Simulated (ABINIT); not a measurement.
# Cs (Im-3m): phonons and their coupling to the electrons

How strong is the electron-phonon coupling in Cs (Im-3m)?

Calculated with ABINIT 10.8.3; DFT PBE, scalar-relativistic, plane waves, PseudoDojo norm-conserving pseudopotentials.

Most raw output is cut from this account.

## Step 1: Set-up

Symmetry: Im-3m, No. 229, cubic system. The conventional cell has a = 6.067 Å, b = 6.067 Å, c = 6.067 Å, α = 90.00°, β = 90.00°, γ = 90.00°.

## Step 2: A first look

A first run with smearing and empty bands tells whether the crystal has a gap, which decides between fixed occupations and smearing later on.

Contents of probe.abi:

```
# ground state
tolvrs 1.0d-08
prtden 1
prtwf 1

# basis, mesh and filling
ecut 19.0
ngkpt 4 4 4
nshiftk 1
shiftk 0.0 0.0 0.0
istwfk *1
occopt 7
tsmear 0.005
nband 10
nstep 100
diemac 9.0
prtebands 0
prtgsr 0

# cell and atoms
acell 3*1.0 Angstrom
rprim 
    -3.0335 3.0335 3.0335
    3.0335 -3.0335 3.0335
    3.0335 3.0335 -3.0335
ntypat 1
znucl 55
natom 1
typat 1
xred 
    0.0 0.0 0.0
pp_dirpath "./pseudo"
pseudos "Cs.upf"
```

On the command line:

```
$ OMP_NUM_THREADS=1 mpirun -n 4 abinit probe.abi > probe.log
```

Elapsed: 3.9 s, on 4 MPI ranks of Arm Neoverse V1, shared host; 15 s of CPU time.

Read from the output:

* volume per atom: 111.7 Å³
* pressure: 0.1143 GPa
* gap on the k-mesh: 0 eV

No gap opens on this mesh, so smearing is kept; the printed pressure holds the stress of the finite basis too.

## Step 3: Relaxation

The harmonic expansion needs vanishing forces, and a free crystal bears no stress, so cell and atoms are brought to rest. Stress is more sensitive to the basis than forces are: the last 3 Ha under the cutoff are smoothed with ecutsm, and the cutoff is raised above that of the later runs.

Contents of relax.abi:

```
# relaxation
ionmov 2
optcell 2
dilatmx 1.08
ntime 40
tolmxf 1.0d-05
tolvrs 1.0d-14
prtwf 0
prtden 0
chksymtnons 0

# basis, mesh and filling
ecut 25.0
ecutsm 3.0
ngkpt 6 6 6
nshiftk 1
shiftk 0.0 0.0 0.0
istwfk *1
occopt 7
tsmear 0.01
nband 10
nstep 100
diemac 1000000.0
prtebands 0
prtgsr 0

# cell and atoms
acell 3*1.0 Angstrom
rprim 
    -3.0335 3.0335 3.0335
    3.0335 -3.0335 3.0335
    3.0335 3.0335 -3.0335
ntypat 1
znucl 55
natom 1
typat 1
xred 
    0.0 0.0 0.0
pp_dirpath "./pseudo"
pseudos "Cs.upf"
```

On the command line:

```
$ OMP_NUM_THREADS=1 mpirun -n 4 abinit relax.abi > relax.log
```

It took 37 s on 4 MPI ranks.

Step by step:

| step | energy less that of the first step (eV) | largest force (eV/Å) | volume (Å³) |
| --- | --- | --- | --- |
| 1 | 0.0000 | 0.0000 | 111.66 |
| 2 | 0.0000 | 0.0000 | 111.69 |
| 3 | -0.0016 | 0.0000 | 116.84 |
| 4 | -0.0016 | 0.0000 | 117.06 |

| conventional cell, symmetrised | before | after | change |
| --- | --- | --- | --- |
| a (Å) | 6.067 | 6.163 | +1.6 % |
| b (Å) | 6.067 | 6.163 | +1.6 % |
| c (Å) | 6.067 | 6.163 | +1.6 % |
| volume (Å³/atom) | 111.66 | 117.06 | +4.8 % |

The relaxed structure:

```
Cs
1.0
    -3.08162    3.08162    3.08162
     3.08162   -3.08162    3.08162
     3.08162    3.08162   -3.08162
Cs
1
Direct
  0.00000 0.00000 0.00000
```

Numbers from this step:

| Quantity | Value |
| --- | --- |
| volume per atom | 117.1 Å³ |
| pressure | 1.57e-4 GPa |

The volume changes by +4.8 % in this run and stands +4.8 % from the first cell.

## Step 4: Self-consistent run for the response

First-order wavefunctions inherit every error of the ground state, hence the very tight tolvrs. Smearing stays on, as the first look found no gap above 0.3 eV.

Contents of gs.abi:

```
# ground state
tolvrs 1.0d-16
prtden 1
prtwf 1

# basis, mesh and filling
ecut 19.0
ngkpt 8 8 8
nshiftk 1
shiftk 0.0 0.0 0.0
istwfk *1
occopt 7
tsmear 0.01
nband 10
nstep 100
diemac 1000000.0
prtebands 0
prtgsr 0

# cell and atoms
acell 3*1.0 Angstrom
rprim 
    -3.081617079 3.081617079 3.081617079
    3.081617079 -3.081617079 3.081617079
    3.081617079 3.081617079 -3.081617079
ntypat 1
znucl 55
natom 1
typat 1
xred 
    0.0 0.0 0.0
pp_dirpath "./pseudo"
pseudos "Cs.upf"
```

On the command line:

```
$ OMP_NUM_THREADS=1 mpirun -n 4 abinit gs.abi > gs.log
```

Run time: 12 s. Hardware: 4 MPI ranks.

Numbers from this step:

```
pressure : -0.005317 GPa
```

The cell stands at -0.0053 GPa, close enough for phonons.

## Step 5: Linear response at Γ

At q = 0 one unit cell holds all displacements. The response is solved for single atoms along the cell's directions, and symmetry skips those that follow from others. The crystal is treated as a metal, which screens a static field, so no field response is asked.

Contents of dfpt_gamma.abi:

```

# common to the responses
getwfk_filepath "gso_WFK"
kptopt 2
nqpt 1
qpt 0.0 0.0 0.0
asr 0
chneut 0

# displacements
rfphon 1
rfatpol 1 1
rfdir 1 1 1
tolvrs 1.0d-10
prtwf 0
prtpot 1

# basis, mesh and filling
ecut 19.0
ngkpt 8 8 8
nshiftk 1
shiftk 0.0 0.0 0.0
istwfk *1
occopt 7
tsmear 0.01
nband 10
nstep 100
diemac 1000000.0
prtebands 0
prtgsr 0

# cell and atoms
acell 3*1.0 Angstrom
rprim 
    -3.081617079 3.081617079 3.081617079
    3.081617079 -3.081617079 3.081617079
    3.081617079 3.081617079 -3.081617079
ntypat 1
znucl 55
natom 1
typat 1
xred 
    0.0 0.0 0.0
pp_dirpath "./pseudo"
pseudos "Cs.upf"
```

On the command line:

```
$ OMP_NUM_THREADS=1 mpirun -n 4 abinit dfpt_gamma.abi > dfpt_gamma.log
```

The job ended after 22 s (4 MPI ranks).

With one atom there are acoustic modes alone, which should vanish; they come out at 1.81 cm⁻¹ in size, the error that the sum rule removes later.

## Step 6: Linear response on the mesh

Linear response treats each wavevector of the 4×4×4 mesh in the unit cell; the first-order potentials are kept for the electron-phonon matrix elements.

Contents of dfpt_q.abi:

```
ndtset 7

# wavevectors
qpt1 0.25 0.0 0.0
qpt2 0.5 0.0 0.0
qpt3 0.25 0.25 0.0
qpt4 0.25 0.25 0.25
qpt5 -0.25 0.25 0.25
qpt6 0.5 0.5 0.25
qpt7 0.5 0.5 0.5

# displacements
getwfk_filepath "gso_WFK"
getwfq_filepath "gso_WFK"
kptopt 3
nqpt 1
rfphon 1
rfatpol 1 1
rfdir 1 1 1
tolvrs 1.0d-10
prtwf 0
prtpot 1

# basis, mesh and filling
ecut 19.0
ngkpt 8 8 8
nshiftk 1
shiftk 0.0 0.0 0.0
istwfk *1
occopt 7
tsmear 0.01
nband 10
nstep 100
diemac 1000000.0
prtebands 0
prtgsr 0

# cell and atoms
acell 3*1.0 Angstrom
rprim 
    -3.081617079 3.081617079 3.081617079
    3.081617079 -3.081617079 3.081617079
    3.081617079 3.081617079 -3.081617079
ntypat 1
znucl 55
natom 1
typat 1
xred 
    0.0 0.0 0.0
pp_dirpath "./pseudo"
pseudos "Cs.upf"
```

On the command line:

```
$ OMP_NUM_THREADS=1 mpirun -n 4 abinit dfpt_q.abi > dfpt_q.log
```

The job ended after 24 min (4 MPI ranks).

Read from the output:

| Property | Result |
| --- | --- |
| lowest mode on the q mesh (acoustic ones at the zone centre apart) | 5.03 cm⁻¹ |

Frequencies (cm⁻¹) before the sum rule at the irreducible wavevectors but Γ, which is solved apart; negative means imaginary. Frequencies by wavevector:

| q (fractions) | star | mode 1 | mode 2 | mode 3 |
| --- | --- | --- | --- | --- |
| 0.25 0 0 | 12 | 5.03 | 15.21 | 24.03 |
| 0.5 0 0 | 6 | 6.96 | 21.65 | 34.94 |
| 0.25 0.25 0 | 24 | 13.27 | 24.17 | 31.84 |
| 0.25 0.25 0.25 | 2 | 25.96 | 25.96 | 25.96 |
| -0.25 0.25 0.25 | 6 | 22.18 | 22.18 | 24.14 |
| 0.5 0.5 0.25 | 12 | 22.54 | 27.57 | 33.58 |
| 0.5 0.5 0.5 | 1 | 32.59 | 32.59 | 32.59 |

## Step 7: Dispersion

anaddb transforms the dynamical matrices to force constants and back along the path; points of the mesh come back as solved, but for the sum rule and, in polar crystals, the LO-TO term at Γ; the rest is interpolation.

Contents of anaddb.abi:

```
ddb_filepath "all_DDB"
output_file "anaddb.abo"
outdata_prefix "anaddb"
ifcflag 1
ngqpt 4 4 4
nqshft 1
q1shft 0.0 0.0 0.0
asr 1
chneut 0
dipdip 0
dipquad 0
quadquad 0
enunit 0
eivec 0
nph1l 62
qph1l 
    0.0 0.0 0.0 1.0
    0.05 -0.05 0.05 1.0
    0.1 -0.1 0.1 1.0
    0.15 -0.15 0.15 1.0
    0.2 -0.2 0.2 1.0
    0.25 -0.25 0.25 1.0
    0.3 -0.3 0.3 1.0
    0.35 -0.35 0.35 1.0
    0.4 -0.4 0.4 1.0
    0.45 -0.45 0.45 1.0
    0.5 -0.5 0.5 1.0
    0.45 -0.45 0.5 1.0
    0.4 -0.4 0.5 1.0
    0.35 -0.35 0.5 1.0
    0.3 -0.3 0.5 1.0
    0.25 -0.25 0.5 1.0
    0.2 -0.2 0.5 1.0
    0.15 -0.15 0.5 1.0
    0.1 -0.1 0.5 1.0
    0.05 -0.05 0.5 1.0
    0.0 0.0 0.5 1.0
    0.0 0.0 0.45 1.0
    0.0 0.0 0.4 1.0
    0.0 0.0 0.35 1.0
    0.0 0.0 0.3 1.0
    0.0 0.0 0.25 1.0
    0.0 0.0 0.2 1.0
    0.0 0.0 0.15 1.0
    0.0 0.0 0.1 1.0
    0.0 0.0 0.05 1.0
    0.0 0.0 0.0 1.0
    0.025 0.025 0.025 1.0
    0.05 0.05 0.05 1.0
    0.075 0.075 0.075 1.0
    0.1 0.1 0.1 1.0
    0.125 0.125 0.125 1.0
    0.15 0.15 0.15 1.0
    0.175 0.175 0.175 1.0
    0.2 0.2 0.2 1.0
    0.225 0.225 0.225 1.0
    0.25 0.25 0.25 1.0
    0.275 0.175 0.275 1.0
    0.3 0.1 0.3 1.0
    0.325 0.025 0.325 1.0
    0.35 -0.05 0.35 1.0
    0.375 -0.125 0.375 1.0
    0.4 -0.2 0.4 1.0
    0.425 -0.275 0.425 1.0
    0.45 -0.35 0.45 1.0
    0.475 -0.425 0.475 1.0
    0.5 -0.5 0.5 1.0
    0.25 0.25 0.25 1.0
    0.225 0.225 0.275 1.0
    0.2 0.2 0.3 1.0
    0.175 0.175 0.325 1.0
    0.15 0.15 0.35 1.0
    0.125 0.125 0.375 1.0
    0.1 0.1 0.4 1.0
    0.075 0.075 0.425 1.0
    0.05 0.05 0.45 1.0
    0.025 0.025 0.475 1.0
    0.0 0.0 0.5 1.0
```

Contents of mrgddb.in:

```
all_DDB
merged
8
dfpt_gammao_DDB
dfpt_qo_DS1_DDB
dfpt_qo_DS2_DDB
dfpt_qo_DS3_DDB
dfpt_qo_DS4_DDB
dfpt_qo_DS5_DDB
dfpt_qo_DS6_DDB
dfpt_qo_DS7_DDB
```

On the command line:

```
$ mrgddb < mrgddb.in > mrgddb.log
$ OMP_NUM_THREADS=1 anaddb anaddb.abi > anaddb.log
```

Elapsed: 0.5 s, on 1 thread.

Numbers from this step:

| Quantity | Value |
| --- | --- |
| lowest frequency on the path | 0 cm⁻¹ |

Anaddb. The phonon branches at the labelled points (cm⁻¹):

| point | branch 1 | branch 2 | branch 3 |
| --- | --- | --- | --- |
| Γ | 0 | 0 | 0 |
| halfway | 22 | 22 | 24 |
| H | 33 | 33 | 33 |
| halfway | 23 | 28 | 34 |
| N | 7 | 22 | 35 |
| halfway | 5 | 15 | 24 |
| Γ | 0 | 0 | 0 |
| halfway | 14 | 14 | 28 |
| P | 26 | 26 | 26 |
| halfway | 17 | 31 | 31 |
| H | 33 | 33 | 33 |
| jump to P | 26 | 26 | 26 |
| halfway | 16 | 24 | 33 |
| N | 7 | 22 | 35 |

All branches are real along the path.

## Step 8: Sums over the zone

Sums over the zone need many more wavevectors than were solved, so the interpolation is sampled on a dense mesh.

Contents of anaddb.abi:

```
ddb_filepath "all_DDB"
output_file "anaddb.abo"
outdata_prefix "anaddb"
ifcflag 1
ngqpt 4 4 4
nqshft 1
q1shft 0.0 0.0 0.0
asr 1
chneut 0
dipdip 0
dipquad 0
quadquad 0
prtdos 2
ng2qpt 10 10 10
dosdeltae 4.5563e-06
ntemper 11
temperinc 100.0
tempermin 0.0
```

On the command line:

```
$ OMP_NUM_THREADS=1 anaddb anaddb.abi > anaddb.log
```

Elapsed: 0.51 s, on 1 thread.

Read from the output:

| Property | Result |
| --- | --- |
| share of modes beyond 3i cm⁻¹ on the dense interpolated mesh | 0 |
| zero-point energy per atom | 4.14 meV |
| heat capacity at 300 K | 24.92 J/(mol atoms K) |
| vibrational entropy at 300 K | 82.72 J/(mol atoms K) |

Tetrahedra. Phonon density of states against wavenumber; read off at these points:

| wavenumber (cm⁻¹) | phonon density of states (1/cm⁻¹/cell) |
| --- | --- |
| -30.0 | 0 |
| -27.0 | 0 |
| -25.0 | 0 |
| -22.0 | 0 |
| -20.0 | 0 |
| -17.0 | 0 |
| -15.0 | 0 |
| -12.0 | 0 |
| -9.0 | 0 |
| -7.0 | 0 |
| -4.0 | 0 |
| -2.0 | 0 |
| 1.0 | 4.8e-4 |
| 3.0 | 0.00329 |
| 6.0 | 0.0144 |
| 9.0 | 0.0653 |
| 11.0 | 0.0862 |
| 14.0 | 0.112 |
| 16.0 | 0.0932 |
| 19.0 | 0.0863 |
| 21.0 | 0.104 |
| 22.0 | 0.133 |
| 24.0 | 0.124 |
| 26.0 | 0.111 |
| 29.0 | 0.0861 |
| 32.0 | 0.249 |
| 34.0 | 0.0775 |
| 37.0 | 0 |
| 39.0 | 0 |
| 42.0 | 0 |
| 44.0 | 0 |
| 47.0 | 0 |
| 50.0 | 0 |
| 52.0 | 0 |
| 55.0 | 0 |
| 57.0 | 0 |
| 60.0 | 0 |
| 62.0 | 0 |
| 65.0 | 0 |

Harmonic thermodynamic functions per atom, summed over the density of states scaled to three modes an atom; melting is ignored. Thermodynamic functions:

| T (K) | F_vib (meV/atom) | S (J/mol-atom/K) | C_V (J/mol-atom/K) |
| --- | --- | --- | --- |
| 0 | 4.14 | 0 | 0 |
| 50 | -6.53 | 38.49 | 24.01 |
| 100 | -31.35 | 55.43 | 24.7 |
| 200 | -98.72 | 72.63 | 24.88 |
| 300 | -179.6 | 82.72 | 24.92 |
| 400 | -269.2 | 89.89 | 24.93 |
| 500 | -365.4 | 95.46 | 24.93 |
| 600 | -466.7 | 100 | 24.94 |
| 700 | -572.4 | 103.8 | 24.94 |
| 800 | -681.8 | 107.2 | 24.94 |
| 900 | -794.4 | 110.1 | 24.94 |
| 1000 | -910 | 112.7 | 24.94 |

At 300 K the heat capacity has reached 100 % of the Dulong-Petit value.

## Step 9: Levels on a dense mesh

The coupling is a sum over pairs of states at the Fermi level and needs a much denser mesh than the density does.

Contents of nscf.abi:

```
# bands on a dense mesh
iscf -2
getden_filepath "gso_DEN"
tolwfr 1.0d-16
nbdbuf 2
prtwf 1

# basis, mesh and filling
ecut 19.0
ngkpt 24 24 24
nshiftk 1
shiftk 0.0 0.0 0.0
istwfk *1
occopt 7
tsmear 0.01
nband 10
nstep 100
diemac 1000000.0
prtebands 0
prtgsr 0

# cell and atoms
acell 3*1.0 Angstrom
rprim 
    -3.081617079 3.081617079 3.081617079
    3.081617079 -3.081617079 3.081617079
    3.081617079 3.081617079 -3.081617079
ntypat 1
znucl 55
natom 1
typat 1
xred 
    0.0 0.0 0.0
pp_dirpath "./pseudo"
pseudos "Cs.upf"
```

On the command line:

```
$ OMP_NUM_THREADS=1 mpirun -n 4 abinit nscf.abi > nscf.log
```

Wall time 90 s (4 MPI ranks).

## Step 10: Electron-phonon sums

The double-delta sum over the Fermi surface is done by tetrahedra, which need no width.

Contents of eph.abi:

```
# electron-phonon driver
optdriver 7
eph_task 1
getwfk_filepath "nscfo_WFK"
getddb_filepath "all_DDB"
getdvdb_filepath "all_DVDB"
ddb_ngqpt 4 4 4
eph_intmeth 2
eph_fsewin 0.15
symdynmat 0
dipdip 0
dipquad 0
quadquad 0
ph_ngqpt 12 12 12
ph_nqshift 1
ph_qshift 0.0 0.0 0.0
ph_intmeth 1
ph_smear 3.0 meV
ph_ndivsm 8
ph_nqpath 6
ph_qpath 
    0.0 0.0 0.0
    0.5 -0.5 0.5
    0.0 0.0 0.5
    0.0 0.0 0.0
    0.25 0.25 0.25
    0.5 -0.5 0.5
prtphdos 0

# basis, mesh and filling
ecut 19.0
ngkpt 24 24 24
nshiftk 1
shiftk 0.0 0.0 0.0
istwfk *1
occopt 7
tsmear 0.01
nband 10
nstep 100
diemac 1000000.0
prtebands 0
prtgsr 0

# cell and atoms
acell 3*1.0 Angstrom
rprim 
    -3.081617079 3.081617079 3.081617079
    3.081617079 -3.081617079 3.081617079
    3.081617079 3.081617079 -3.081617079
ntypat 1
znucl 55
natom 1
typat 1
xred 
    0.0 0.0 0.0
pp_dirpath "./pseudo"
pseudos "Cs.upf"
```

On the command line:

```
$ mrgdv merge all_DVDB dfpt_gammao_POT1 dfpt_qo_DS1_POT1 dfpt_qo_DS1_POT2 dfpt_qo_DS2_POT1 dfpt_qo_DS2_POT2 dfpt_qo_DS3_POT1 dfpt_qo_DS3_POT3 dfpt_qo_DS4_POT1 dfpt_qo_DS5_POT1 dfpt_qo_DS6_POT1 dfpt_qo_DS6_POT3 dfpt_qo_DS7_POT1
$ OMP_NUM_THREADS=1 mpirun -n 4 abinit eph.abi > eph.log
```

Wall time 4.5 min (4 MPI ranks).

This step gave:

| Item | Value |
| --- | --- |
| electron-phonon coupling constant | 0.151 |
| density of states at the Fermi level | 1.328 states/eV/cell |
| logarithmic mean frequency weighted by the coupling | 29.4 K |

Couplings of single modes at the solved wavevectors; frequencies and widths converted from Hartree. Mode couplings:

| q (fractions) | mode | frequency (cm⁻¹) | lambda | linewidth (GHz) |
| --- | --- | --- | --- | --- |
| 0.25 0 0 | 1 | 5.3 | 0.0019 | 0 |
| 0.25 0 0 | 2 | 15.3 | 2.00e-4 | 0 |
| 0.25 0 0 | 3 | 24.1 | 0.1933 | 1.74 |
| 0.5 0 0 | 1 | 7.2 | 2.00e-4 | 0 |
| 0.5 0 0 | 2 | 21.7 | 0 | 0 |
| 0.5 0 0 | 3 | 35 | 0.0504 | 0.96 |
| 0.25 0.25 0 | 1 | 13.4 | 0.1486 | 0.41 |
| 0.25 0.25 0 | 2 | 24.2 | 0.0212 | 0.19 |
| 0.25 0.25 0 | 3 | 31.9 | 0.0443 | 0.7 |
| 0.25 0.25 0.25 | 1 | 26 | 0.0409 | 0.43 |
| 0.25 0.25 0.25 | 2 | 26 | 0.0409 | 0.43 |
| 0.25 0.25 0.25 | 3 | 26 | 0.0412 | 0.43 |
| -0.25 0.25 0.25 | 1 | 22.3 | 0.032 | 0.25 |
| -0.25 0.25 0.25 | 2 | 22.3 | 0.032 | 0.25 |
| -0.25 0.25 0.25 | 3 | 24.2 | 0.0784 | 0.71 |
| 0.5 0.5 0.25 | 1 | 22.6 | 0.0169 | 0.13 |
| 0.5 0.5 0.25 | 2 | 27.6 | 0.0156 | 0.19 |
| 0.5 0.5 0.25 | 3 | 33.6 | 0.0299 | 0.53 |
| 0.5 0.5 0.5 | 1 | 32.6 | 0.0094 | 0.16 |
| 0.5 0.5 0.5 | 2 | 32.6 | 0.0094 | 0.16 |
| 0.5 0.5 0.5 | 3 | 32.6 | 0.0079 | 0.13 |

ω_log is not in the output file: it is worked out here from the mode couplings with the weights of the stars. The run also writes an interpolated α²F; it is smeared by 3 meV, which distorts soft spectra, and is not used here.

λ sums to 0.15 on the q mesh, where the acoustic modes at Γ count as zero; the strongest single coupling, 0.19, is that of mode 3 at q = (0.25 0 0) (the Gaussian sums give totals of 0.24 and 0.20).

## Step 11: Electron-phonon sums

The same sum with Gaussians of 0.14 eV shows how far λ hangs on the way of summing.

eph.abi, as its differences from that of step 10:

```diff
@@ -7,3 +7,4 @@
 ddb_ngqpt 4 4 4
-eph_intmeth 2
+eph_intmeth 1
+eph_fsmear 0.005
 eph_fsewin 0.15
```

On the command line:

```
$ OMP_NUM_THREADS=1 mpirun -n 4 abinit eph.abi > eph.log
```

It took 15 min on 4 MPI ranks; 60 min of CPU time.

This step gave:

- electron-phonon coupling constant: 0.2397
- logarithmic mean frequency weighted by the coupling: 17.1 K

Couplings of single modes at the solved wavevectors; frequencies and widths converted from Hartree. Mode couplings:

| q (fractions) | mode | frequency (cm⁻¹) | lambda | linewidth (GHz) |
| --- | --- | --- | --- | --- |
| 0.25 0 0 | 1 | 5.3 | 0.3686 | 0.16 |
| 0.25 0 0 | 2 | 15.3 | 0.0724 | 0.26 |
| 0.25 0 0 | 3 | 24.1 | 0.1029 | 0.93 |
| 0.5 0 0 | 1 | 7.2 | 0.3808 | 0.31 |
| 0.5 0 0 | 2 | 21.7 | 0.0517 | 0.38 |
| 0.5 0 0 | 3 | 35 | 0.046 | 0.87 |
| 0.25 0.25 0 | 1 | 13.4 | 0.1019 | 0.28 |
| 0.25 0.25 0 | 2 | 24.2 | 0.0222 | 0.2 |
| 0.25 0.25 0 | 3 | 31.9 | 0.0427 | 0.67 |
| 0.25 0.25 0.25 | 1 | 26 | 0.0409 | 0.43 |
| 0.25 0.25 0.25 | 2 | 26 | 0.0409 | 0.43 |
| 0.25 0.25 0.25 | 3 | 26 | 0.0409 | 0.43 |
| -0.25 0.25 0.25 | 1 | 22.3 | 0.0336 | 0.26 |
| -0.25 0.25 0.25 | 2 | 22.3 | 0.0336 | 0.26 |
| -0.25 0.25 0.25 | 3 | 24.2 | 0.0789 | 0.72 |
| 0.5 0.5 0.25 | 1 | 22.6 | 0.0213 | 0.17 |
| 0.5 0.5 0.25 | 2 | 27.6 | 0.0164 | 0.19 |
| 0.5 0.5 0.25 | 3 | 33.6 | 0.0282 | 0.49 |
| 0.5 0.5 0.5 | 1 | 32.6 | 0.0089 | 0.15 |
| 0.5 0.5 0.5 | 2 | 32.6 | 0.0089 | 0.15 |
| 0.5 0.5 0.5 | 3 | 32.6 | 0.0089 | 0.15 |

ω_log is not in the output file: it is worked out here from the mode couplings with the weights of the stars. The run also writes an interpolated α²F; it is smeared by 3 meV, which distorts soft spectra, and is not used here.

λ sums to 0.24 on the q mesh, where the acoustic modes at Γ count as zero, against 0.15 by tetrahedra; the strongest single coupling, 0.38, is that of mode 1 at q = (0.5 0 0).

## Step 12: Electron-phonon sums

The same sum with Gaussians of 0.27 eV shows how far λ hangs on the way of summing.

eph.abi, as its differences from that of step 11:

```diff
@@ -8,3 +8,3 @@
 eph_intmeth 1
-eph_fsmear 0.005
+eph_fsmear 0.01
 eph_fsewin 0.15
```

Elapsed: 15 min, on 4 MPI ranks; 61 min of CPU time.

Read from the output:

```yaml
electron_phonon_coupling_constant: 0.1972
logarithmic_mean_frequency_weighted_by_the_coupling: 18 K
```

Couplings of single modes at the solved wavevectors; frequencies and widths converted from Hartree. Mode couplings:

| q (fractions) | mode | frequency (cm⁻¹) | lambda | linewidth (GHz) |
| --- | --- | --- | --- | --- |
| 0.25 0 0 | 1 | 5.3 | 0.2899 | 0.13 |
| 0.25 0 0 | 2 | 15.3 | 0.0491 | 0.18 |
| 0.25 0 0 | 3 | 24.1 | 0.0843 | 0.76 |
| 0.5 0 0 | 1 | 7.2 | 0.2874 | 0.23 |
| 0.5 0 0 | 2 | 21.7 | 0.0335 | 0.25 |
| 0.5 0 0 | 3 | 35 | 0.0448 | 0.85 |
| 0.25 0.25 0 | 1 | 13.4 | 0.0778 | 0.22 |
| 0.25 0.25 0 | 2 | 24.2 | 0.0256 | 0.23 |
| 0.25 0.25 0 | 3 | 31.9 | 0.0418 | 0.66 |
| 0.25 0.25 0.25 | 1 | 26 | 0.0374 | 0.39 |
| 0.25 0.25 0.25 | 2 | 26 | 0.0374 | 0.39 |
| 0.25 0.25 0.25 | 3 | 26 | 0.0374 | 0.39 |
| -0.25 0.25 0.25 | 1 | 22.3 | 0.0285 | 0.22 |
| -0.25 0.25 0.25 | 2 | 22.3 | 0.0285 | 0.22 |
| -0.25 0.25 0.25 | 3 | 24.2 | 0.0686 | 0.62 |
| 0.5 0.5 0.25 | 1 | 22.6 | 0.0267 | 0.21 |
| 0.5 0.5 0.25 | 2 | 27.6 | 0.0178 | 0.21 |
| 0.5 0.5 0.25 | 3 | 33.6 | 0.0259 | 0.45 |
| 0.5 0.5 0.5 | 1 | 32.6 | 0.0118 | 0.19 |
| 0.5 0.5 0.5 | 2 | 32.6 | 0.0118 | 0.19 |
| 0.5 0.5 0.5 | 3 | 32.6 | 0.0118 | 0.19 |

ω_log is not in the output file: it is worked out here from the mode couplings with the weights of the stars. The run also writes an interpolated α²F; it is smeared by 3 meV, which distorts soft spectra, and is not used here.

λ sums to 0.20 on the q mesh, where the acoustic modes at Γ count as zero, against 0.15 by tetrahedra; the strongest single coupling, 0.29, is that of mode 1 at q = (0.25 0 0).

## Step 13: The ways of summing compared

On a dense enough mesh, tetrahedra and narrow Gaussians give the same coupling.

λ by way of summing:

| Fermi-surface sums | lambda (q mesh) | ω_log (K) | CPU time (s) |
| --- | --- | --- | --- |
| tetrahedra | 0.151 | 29.4 | 1075 |
| Gaussian 0.005 Ha | 0.2397 | 17.1 | 3626 |
| Gaussian 0.01 Ha | 0.1972 | 18 | 3632 |

On the q mesh λ spans 0.15 to 0.24, so the value hangs on the way of summing and is not settled.

## Step 14: Outcome

| Property | Result |
| --- | --- |
| space group after relaxation | Im-3m |
| volume per atom | 117.1 Å³ |
| q mesh | 4×4×4 |
| lowest mode on the q mesh (acoustic ones at the zone centre apart) | 5.03 cm⁻¹ |
| zero-point energy per atom | 4.14 meV |
| heat capacity at 300 K | 24.9 J/(mol atoms K) |
| vibrational entropy at 300 K | 82.7 J/(mol atoms K) |
| electron-phonon coupling constant | 0.151 |
| logarithmic mean frequency weighted by the coupling | 29.4 K |
| density of states at the Fermi level | 1.33 states/eV/cell |
| imaginary modes on the q mesh | none |

These meshes don't fix the electron-phonon coupling of Cs (Im-3m): λ on the q mesh runs from 0.15 to 0.24 with the way of summing, weak coupling throughout. Cs (Im-3m) is dynamically stable on the 4×4×4 mesh; its spectrum reaches 35 cm⁻¹. These are harmonic frequencies at zero temperature: anharmonic shifts and linewidths and thermal expansion are left out. Spin-orbit coupling is left out, which can matter for the heavy elements here. In a metal the frequencies hang on the k mesh and the smearing, most of all near Kohn anomalies.

[Host names and launcher messages were left out of these logs when they were recorded.]

[Logs are printed without paths, hosts, clocks, repeated set-up lines and the standing remarks that a program may print on its own settings, such as how far it seeks lower states.]

[Hosts, paths, dates, database ids (printed as entryN), source tags and the programs' standing remarks are cut or masked in the printed files.]
